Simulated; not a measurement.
# Al_Zn (0) in a 72-atom cell of ZnO (P6_3mc), part 2 of 2

Wanted: the geometry of Al_Zn at charge 0 in ZnO (P6_3mc), and the states that it brings. We take a cell of 72 host atoms with 1 Zn taken out and 1 Al put in.

Plane-wave PAW DFT, r2SCAN; relaxation and single points of a defect supercell.

So far: Starting point; Relaxation, r2SCAN.

## (3) Single point on the relaxed structure

Level of this step: plane-wave PAW DFT, r2SCAN; single point of a neutral defect supercell on the structure relaxed with r2SCAN; PAW set soft_1.

The relaxed structure is kept and the sampling changed to a 2×2×2 shifted mesh. This run also reports how far each state near the gap is spread, and the spin density at the nuclei.

The sampling is now a 2×2×2 shifted mesh.

q0_M1.point/input.yaml

```yaml
crystal:
  checkpoint: "../q0_M1.relax.run"
  host: checkpoint
basis:
  ecutwfc: 500
  xc_grid: 2
hamiltonian:
  xc: r2scan
  pseudopotentials: { kind: paw, paw: { folder: soft_1 } }
kpoints:
  mp_grid: { grid: [2, 2, 2], shift: [0.5, 0.5, 0.5] }
magnetization:
  spin_polarized: true
  initial_magnetization: 1
  spin_locking: { lock_magnetization: hard }
scf:
  occupations: { method: fermi_dirac, width: 0.01 }
  max_iter: 80
output:
  forces: true
  eigenvalues: true
  charged_corrections:
    epsilon: [5.3, 5.3, 5.34]
    static_epsilon: [10.07, 10.07, 10.93]
    defect_position: [0.444444, 0.555556, 0.500209]
  eigenstates: { localisation: true }
  populations: true
  efg: {}
checkpoint:
  read: "../q0_M1.relax.run"
  write: "../q0_M1.point.run"
  compress: false
  write_wavefunctions: false
  write_every: 100000
```

On the command line:

```console
$ dft run input.yaml --threads 4 --pin off --max-ram 15073MiB --backend cpu --events-out ev --progress --plain --runs-dir out
```

Numbers of over 12 decimals in the logs are rounded to 6 here.

Output:

```text
[...]
crystal.checkpoint: the structure is that of <dir>, a `relax` run, at its step 6: its result, under r2scan at a charge of 0 e; 72 atoms read, 0 with a starting moment; crystal.structure_sha256 for this input is
[...]
Crystal: 72 atoms, lattice volume = 850.248 Å³
Basis set: ecut = 500 eV, 21561 PW (Γ), exchange–correlation on 144×144×160 points (8 copies of the dense FFT grid, shifted against one another)
Bands: 392, of which v1, the nominal top of the filled ones, is band 320 counted from 1 (319 counted from 0)
Symmetry: 1 space group operations
[...]
k-points: 4 of 8 (time reversal used)
[...]
Stability of the state it starts from, as read at its close in the collinear treatment: not read, because the mixer in use, unlike msr1, does not test its closes by its own steps (another_mixer); its run was given moments
Starting moments: Σ|m| = 1 μB on 72 of 72 sites; this step starts from the density that it was given
[...]
SCF iter   8: F=-137435.169643 eV  HF=-137435.169643 eV  |F-HF|=1.34e-8  |Δ(HF+E_count)|=   2.09e-7  Δρ=1.88e-6 (↑1.88e-6 ↓1.80e-6)  dr2=6.70e-8  dr2_τ=7.54e-10  dr2_m=6.08e-10  M=1.000 μB ∫|m|=1.026 μB  ethr=1.56e-11  ⟨swp⟩=2.0  Hψ=9698  notcnv=0
SCF 1 converged in 8 iterations: F = -137435.169643 eV  dr2 = 6.70e-8
[...]
this state was not tested for a lower state beside it, because the mixer in use, unlike msr1, does not test its closes by its own steps (another_mixer; see scf.mixing.algorithm and scf.lower_state_search)
SCF converged after 8 iterations
Magnetization: 1.0000 μB (320.0000 up, 319.0000 down)
Absolute magnetization: 1.0387 μB (∫|ρ↑−ρ↓|, with the PAW one-centre terms)
[...]
Per-site moments (μB) at R_I (Å): [(0.00188308, 0.809859), (0.00198745, 0.812116), (0.010216, 0.808891), [... 69 left out ...]
Free energy (F): -137435.169643 eV
[...]
Internal energy: -137435.169643 eV  (E = F + TS)
E sigma→0 (E₀):  -137435.169643 eV
Fermi energy:    9.146167 (↑ 9.803412, ↓ 7.833752) eV
[...]
--- Forces (eV/Å), atoms counted from 1 ---
  atom   1  Zn    -0.00911062     0.00603953     0.00990861
  atom   2  Zn     0.01086800    -0.00260418     0.00549559
  [... 6 atoms left out ...]
  atom   9  Zn    -0.00909834     0.00479189     0.00509581
  [... 1 atom left out ...]
  atom  11  O      0.00960142    -0.00354255    -0.00288766
  [... 1 atom left out ...]
  atom  13  Zn    -0.00683814     0.00691384     0.00285641
  [... 19 atoms left out ...]
  atom  33  Zn    -0.00522085     0.00090808     0.00456598
  [... 1 atom left out ...]
  atom  35  O     -0.02722326     0.01489682    -0.00930934
  [... 2 atoms left out ...]
  atom  38  Al    -0.00984325     0.01041755    -0.00041708
  [... 1 atom left out ...]
  atom  40  O      0.00628293    -0.00730189    -0.00629094
  atom  41  Zn    -0.00720440     0.00497843     0.00452983
  [... 1 atom left out ...]
  atom  43  O      0.00843660    -0.00537465    -0.00712180
  [... 1 atom left out ...]
  atom  45  Zn    -0.00909545    -0.00105279     0.00140082
  [... 27 atoms left out ...]
  max |Σ_I F_I| component: 6.53e-3 eV/Å
--- PAW observables at the nuclei: V_zz in 10²¹ V/m², potentials from the cell's mean, atoms counted from 1 ---
  [... 16 lines on atoms farther from the defect left out ...]
  atom   9  Zn V_zz =    +3.674344   η = 0.0402   by run symmetry: allowed
            electrostatic potential = -3945.601187 V   contact ρ = 169866.086301 e/Å³   contact ρ_s (e/Å³): all electrons +0.746439, valence +0.748269
  [... 2 lines on atoms farther from the defect left out ...]
  atom  11  O  V_zz =    +0.580217   η = 0.7731   by run symmetry: allowed
[...]
atom  13  Zn V_zz =    +2.844021   η = 0.1637   by run symmetry: allowed
[...]
atom  33  Zn V_zz =    +3.711439   η = 0.0702   by run symmetry: allowed
[...]
atom  35  O  V_zz =    +0.636875   η = 0.6363   by run symmetry: allowed
[...]
atom  38  Al V_zz =    +0.134693   η = 0.0563   by run symmetry: allowed
[...]
atom  40  O  V_zz =    +0.406625   η = 0.1866   by run symmetry: allowed
[...]
atom  41  Zn V_zz =    +3.676365   η = 0.0392   by run symmetry: allowed
[...]
atom  43  O  V_zz =    +0.585687   η = 0.7767   by run symmetry: allowed
[...]
atom  45  Zn V_zz =    +2.864139   η = 0.1627   by run symmetry: allowed
[...]
--- Band table (eV; the first three rows and the last of 8) ---
[...]
[... further k-points left out ...]
--- Löwdin populations: 72 sites ---
  site symbol       q [e]    m [muB]
     0     Zn     10.5314     0.0157
     1     Zn     10.5342     0.0157
  [... 6 atoms left out ...]
     8     Zn     10.5273     0.0174
  [... 1 atom left out ...]
    10      O      7.1443     0.0097
  [... 1 atom left out ...]
    12     Zn     10.5257     0.0167
  [... 19 atoms left out ...]
    32     Zn     10.5275     0.0177
  [... 1 atom left out ...]
    34      O      7.1447     0.0098
  [... 2 atoms left out ...]
    37     Al      1.8592     0.0131
  [... 1 atom left out ...]
    39      O      7.1473     0.0094
    40     Zn     10.5274     0.0174
  [... 1 atom left out ...]
    42      O      7.1444     0.0097
  [... 1 atom left out ...]
    44     Zn     10.5256     0.0167
  [... 27 atoms left out ...]
  spilling = 0.009127 (of n_electrons = 639.000000)
```

The job ended after 6.2 min (4 threads of Arm Neoverse V2, shared host; peak memory 8.1 GiB; 23 min of CPU time).

The column dr2 measures how far the density is from self-consistency, as an energy; F and HF (Harris–Foulkes) agree once it is small.

Under r2SCAN at a 2×2×2 shifted mesh the largest force component on this structure is 0.03 eV/Å.

States next to the filling edge at the first k-point, on the run's own zero (eigenstates.tsv). The participation number counts the atoms that a state is spread over, of 72; bands count from 0.

```
spin  band  energy (eV)  occupation  participation  largest share on  share
down   313        6.385        1.00           48.9                O4   0.05
down   314        6.436        1.00           49.9               O47   0.04
down   315        6.450        1.00           46.2               O63   0.04
down   316        6.474        1.00           49.7               O39   0.05
down   317        6.588        1.00           54.6               O24   0.03
down   318        6.677        1.00           50.6               O55   0.04
down   319        9.464        0.00           71.1               O51   0.02
down   320       10.326        0.00           58.9              Zn14   0.03
down   321       10.364        0.00           59.3              Zn37   0.02
down   322       10.632        0.00           70.1               O55   0.02
down   323       11.247        0.00           56.6               O16   0.03
  up   314        6.418        1.00           50.0               O47   0.04
  up   315        6.433        1.00           46.0               O63   0.04
  up   316        6.456        1.00           49.8               O39   0.05
  up   317        6.570        1.00           54.6               O24   0.03
  up   318        6.660        1.00           50.7               O55   0.04
  up   319        9.422        1.00           71.0               O51   0.02
  up   320       10.284        0.00           58.8              Zn14   0.03
  up   321       10.323        0.00           59.3              Zn37   0.02
  up   322       10.591        0.00           70.1               O55   0.02
  up   323       11.206        0.00           56.5               O16   0.03
  up   324       11.245        0.00           56.8               O39   0.03
```

Löwdin populations of the atoms near the centre, and their excess over far atoms of the same element, which can also hold differences between inequivalent host sites (the log counts sites from 0):

| atom | distance from the centre (Å) | electrons | excess |
| --- | --- | --- | --- |
| Al38 | 0.01 | 1.859 | - |
| O11 | 1.79 | 7.144 | -0.172 |
| O43 | 1.79 | 7.144 | -0.172 |
| O35 | 1.79 | 7.145 | -0.171 |
| O40 | 1.80 | 7.147 | -0.169 |
| Zn9 | 3.20 | 10.527 | -0.006 |
| Zn33 | 3.21 | 10.528 | -0.006 |
| Zn41 | 3.21 | 10.527 | -0.006 |

The atoms' spheres hold 0.43 of the 1 μB, none over 0.02 μB.

Contact couplings A = (2/3) μ0 ge μB gN μN ρs / (2S h), for each element's most abundant magnetic isotope:

| atom | isotope | distance from the centre (Å) | contact spin density (e/Å³) | A (MHz) |
| --- | --- | --- | --- | --- |
| O51 | 17O | 4.98 | 0.519 | -46.7 |
| O27 | 17O | 4.98 | 0.511 | -45.9 |
| O59 | 17O | 4.98 | 0.511 | -45.9 |
| O35 | 17O | 1.79 | 0.470 | -42.2 |
| O11 | 17O | 1.79 | 0.459 | -41.2 |
| O43 | 17O | 1.79 | 0.459 | -41.2 |
| O28 | 17O | 4.55 | 0.454 | -40.7 |
| O60 | 17O | 4.56 | 0.453 | -40.7 |
| O4 | 17O | 4.55 | 0.453 | -40.7 |
| O68 | 17O | 4.56 | 0.453 | -40.7 |

From the caveats of place-levels on the r2SCAN run of this state at a 2×2×2 shifted mesh, each cut to its opening words:

- charge 0 (1 μB): a band-filling correction moves a carrier to the host's band edge, which changes its energy by -0.819 eV
- charge 0 (1 μB): its moments are held at its close (magnetization.spin_locking), by a field of 0.276 eV a Bohr magneton, and its energy and levels are of the state that this [...]
- charge 0 (1 μB): flagged: stability check not made

## (4) What came out

| Property | Result |
| --- | --- |
| charge | 0 |
| total moment | 1.00 μB, locked in the input |
| energy gained in the first finished relaxation of this state as set up | 2.11 eV, from the randomly displaced start |
| largest displacement from the ideal sites | 0.18 Å |
| neighbours of Al38 | O 1.79, O 1.79, O 1.79, O 1.79, Zn 3.20, Zn 3.20, Zn 3.20, Zn 3.21, Zn 3.21, Zn 3.21, O 3.23, Zn 3.24, Zn 3.24, Zn 3.24 Å |
| move of Al38 off its site | 0.01 Å |
| states at the filling edge | highest filled above lowest empty |

What this shows: At charge 0 the cell relaxes by 2.11 eV from its start (a figure that depends in part on that start) in its first finished relaxation; after the last one (r2SCAN) atoms stand up to 0.18 Å from the ideal sites. place-levels (r2SCAN) holds charge 0 at 1 μB, and puts (+1/0) at 1.25 eV (with band filling) and (0/−1) at 1.26 eV (with band filling) above the valence top, with a gap of 1.23 eV. The energy fell by 2.110 eV from the randomly displaced start; against the sites as typed, O43 ends farthest off, by 0.18 Å, once the mean shift is taken out. Under r2SCAN at a 2×2×2 shifted mesh, the highest filled level lies above the lowest empty one, over k-points or spin channels, under a smearing of 0.01 eV. Under r2SCAN at a 2×2×2 shifted mesh, the place-levels run that reads this state adds a band-filling term of -0.82 eV, which it does where it finds carriers beyond a band edge of the host. Under r2SCAN the spin or a carrier reads as spread out; as far as it is, those hyperfine couplings shrink as the cell grows and aren't those of a centre alone. Keep in mind: r2SCAN makes the gap too small and tends to spread out bound carriers.

[Logs are printed without paths, hosts, clocks, repeated set-up lines and the standing remarks that a program may print on its own settings, such as how far it seeks lower states.]

[Hosts, paths, dates, database ids (printed as entryN), source tags and the programs' standing remarks are cut or masked in the printed files.]

[A defect's name tells the site on which it was built; relaxed atoms can leave that site.]

[For some hosts the program warned that the k-mesh of the response run may be too coarse for force constants and the static dielectric constant; such warnings are not shown here.]
